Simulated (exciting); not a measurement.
Consider HfS2, space group P-3m1.

```xyz
3
Lattice="3.6397 0.0000 0.0000 -1.8198 3.1520 0.0000 0.0000 0.0000 6.0556" Properties=species:S:1:pos:R:3 pbc="T T T"
Hf    0.0000    0.0000    0.0000
S     0.0000    2.1014    1.4294
S     1.8198    1.0507    4.6262
```

Absorber: atom 2, with nearest neighbours 3 Hf at 2.54 Å (site symmetry 3m). Method: exciting, all-electron LAPW+lo, LDA, exchange and screened direct term (singlet BSE), 5×5×2 shifted k points, 30 conduction bands, |G+q| up to 3 bohr⁻¹, full RPA screening with nempty = 56, Lorentzian half width 0.45 eV.

Question: What does the S K spectrum look like, and is there a bound core exciton?

Bound core exciton? Undecided on this mesh: the first bright state (over 5 % of the brightest) lies at -0.49 eV from the Kohn–Sham onset. Maxima (height): 1.3 eV (0.73), 3.2 eV (1.00), 5.7 eV (0.77), 8.1 eV (0.76), 13.6 eV (0.38), 15.4 eV (0.37) and 18.5 eV (0.32).

Energy from the Kohn–Sham onset, core level to the lowest empty state found on the meshes used; Im ε in relative units:

| E (eV) | Im ε |
| --- | --- |
| -4.5 | 0.02 |
| -4.0 | 0.03 |
| -3.5 | 0.03 |
| -3.0 | 0.04 |
| -2.5 | 0.05 |
| -2.0 | 0.08 |
| -1.5 | 0.12 |
| -1.0 | 0.24 |
| -0.5 | 0.52 |
| 0.0 | 0.65 |
| 0.5 | 0.70 |
| 1.0 | 0.73 |
| 1.5 | 0.72 |
| 2.0 | 0.61 |
| 2.5 | 0.59 |
| 3.0 | 0.90 |
| 3.5 | 0.88 |
| 4.0 | 0.72 |
| 4.5 | 0.65 |
| 5.0 | 0.67 |
| 5.5 | 0.74 |
| 6.0 | 0.72 |
| 6.5 | 0.60 |
| 7.0 | 0.59 |
| 7.5 | 0.71 |
| 8.0 | 0.76 |
| 8.5 | 0.71 |
| 9.0 | 0.63 |
| 9.5 | 0.61 |
| 10.0 | 0.55 |
| 10.5 | 0.44 |
| 11.0 | 0.34 |
| 11.5 | 0.29 |
| 12.0 | 0.28 |
| 12.5 | 0.29 |
| 13.0 | 0.31 |
| 13.5 | 0.37 |
| 14.0 | 0.36 |
| 14.5 | 0.35 |
| 15.0 | 0.36 |
| 15.5 | 0.37 |
| 16.0 | 0.37 |
| 16.5 | 0.35 |
| 17.0 | 0.31 |
| 17.5 | 0.31 |
| 18.0 | 0.32 |
| 18.5 | 0.32 |
| 19.0 | 0.31 |
| 19.5 | 0.30 |
| 20.0 | 0.30 |
| 20.5 | 0.29 |
| 21.0 | 0.26 |

With 50 k points the binding energies are rough, and fine structure above the first lines is partly noise of the mesh. Exchange and the short-range direct term aren't converged in the kernel cutoff. The zero comes from the unshifted 5×5×2 ground-state mesh; it is exact only where the band minimum lies on that mesh. The Kohn–Sham onset, 2391 eV, is no photon energy (tabulated edge of the element: 2472 eV): the scale needs a rigid shift. No quasiparticle correction widens the gap or stretches the bands. Vibrations and energy-dependent lifetimes are left out. The structure is a Materials Project entry, computed there, and may be a hypothetical form.

Measured cost of this study's runs, whether or not they are used above (exciting, LDA, LAPW, HfS2, 3 atoms, k-mesh 5×5×2), all on 2 MPI ranks of Intel Xeon at 2.50GHz (Skylake/Cascade Lake), shared host:

| run | empty bands | runs | wall time |
| --- | --- | --- | --- |
| SCF | – | 2 | 87 to 92 s each |
| core-level BSE | 30 | 1 | 45 min |

Each time is that of one step. Some steps read the files of earlier runs, which need not all be listed here.

[Banner, clock and machine lines of the logs are left out without a mark of their own.]

[Logs are printed without paths, hosts, clocks, repeated set-up lines and the standing remarks that a program may print on its own settings, such as how far it seeks lower states.]

[Hosts, paths, dates, database ids (printed as entryN), source tags and the programs' standing remarks are cut or masked in the printed files.]
